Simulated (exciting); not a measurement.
Two BSE runs for the P K edge of LiPF6, space group R-3. Run A: exciting, all-electron LAPW+lo, PBEsol, exchange and screened direct term (singlet BSE), 3×3×3 shifted k points, 29 conduction bands, |G+q| up to 3 bohr⁻¹, full RPA screening with nempty = 57, Lorentzian half width 0.45 eV. Run B differs in one setting: k mesh, kernel cutoff, basis, band set, screening or width.

Energy from the Kohn–Sham onset, core level to the lowest empty state found on the meshes used; one zero for both, scaled to A's maximum:

```tsv
E (eV)	A	B
-6.5	0.01	0.01
-6.0	0.01	0.01
-5.5	0.02	0.01
-5.0	0.02	0.02
-4.5	0.03	0.03
-4.0	0.05	0.04
-3.5	0.08	0.06
-3.0	0.15	0.11
-2.5	0.38	0.25
-2.0	0.97	0.73
-1.5	0.55	0.80
-1.0	0.21	0.29
-0.5	0.11	0.13
0.0	0.06	0.07
0.5	0.04	0.05
1.0	0.03	0.03
1.5	0.03	0.03
2.0	0.04	0.04
2.5	0.04	0.04
3.0	0.03	0.03
3.5	0.03	0.03
4.0	0.03	0.03
4.5	0.02	0.02
5.0	0.02	0.02
5.5	0.02	0.02
6.0	0.02	0.02
6.5	0.01	0.01
7.0	0.01	0.01
7.5	0.01	0.01
8.0	0.01	0.01
8.5	0.01	0.01
9.0	0.01	0.01
9.5	0.01	0.02
10.0	0.02	0.02
10.5	0.01	0.02
11.0	0.02	0.02
11.5	0.02	0.02
12.0	0.02	0.02
12.5	0.01	0.02
13.0	0.01	0.02
13.5	0.02	0.02
14.0	0.02	0.02
14.5	0.01	0.02
15.0	0.01	0.01
15.5	0.01	0.01
16.0	0.01	0.01
16.5	0.01	0.01
17.0	0.01	0.01
17.5	0.01	0.01
18.0	0.01	0.01
18.5	0.01	0.01
```

Which is the likeliest?

The cutoff of the kernels (bohr⁻¹) from 3 to 2. Against run A the r.m.s. difference is 29 %. Moving the earlier curve by +0.2 eV leaves 2 %. The highest maximum lies at -1.7 eV (0.98), against -1.9 eV (1.00). The first bright state moves from -1.93 to -1.73 eV. The kernels miss the short-range part of the Coulomb interaction, its components above their cutoff. Other settings could leave a like mark; this is the change that was made.

Measured cost of this study's runs, whether or not they are used above (exciting, PBEsol, LAPW, LiPF6, 8 atoms, k-mesh 3×3×3), all on 4 MPI ranks of Arm Neoverse V1, shared host:

| run | empty bands | runs | wall time |
| --- | --- | --- | --- |
| SCF | – | 2 | 3 to 3.2 min each |
| core-level BSE | 29 | 1 | 17 min |
| core-level BSE (altered settings) | 29 | 1 | 6.1 min |

Each time is that of one step. Some steps read the files of earlier runs, which need not all be listed here.

[Banner, clock and machine lines of the logs are left out without a mark of their own.]

[Logs are printed without paths, hosts, clocks, repeated set-up lines and the standing remarks that a program may print on its own settings, such as how far it seeks lower states.]

[Hosts, paths, dates, database ids (printed as entryN), source tags and the programs' standing remarks are cut or masked in the printed files.]
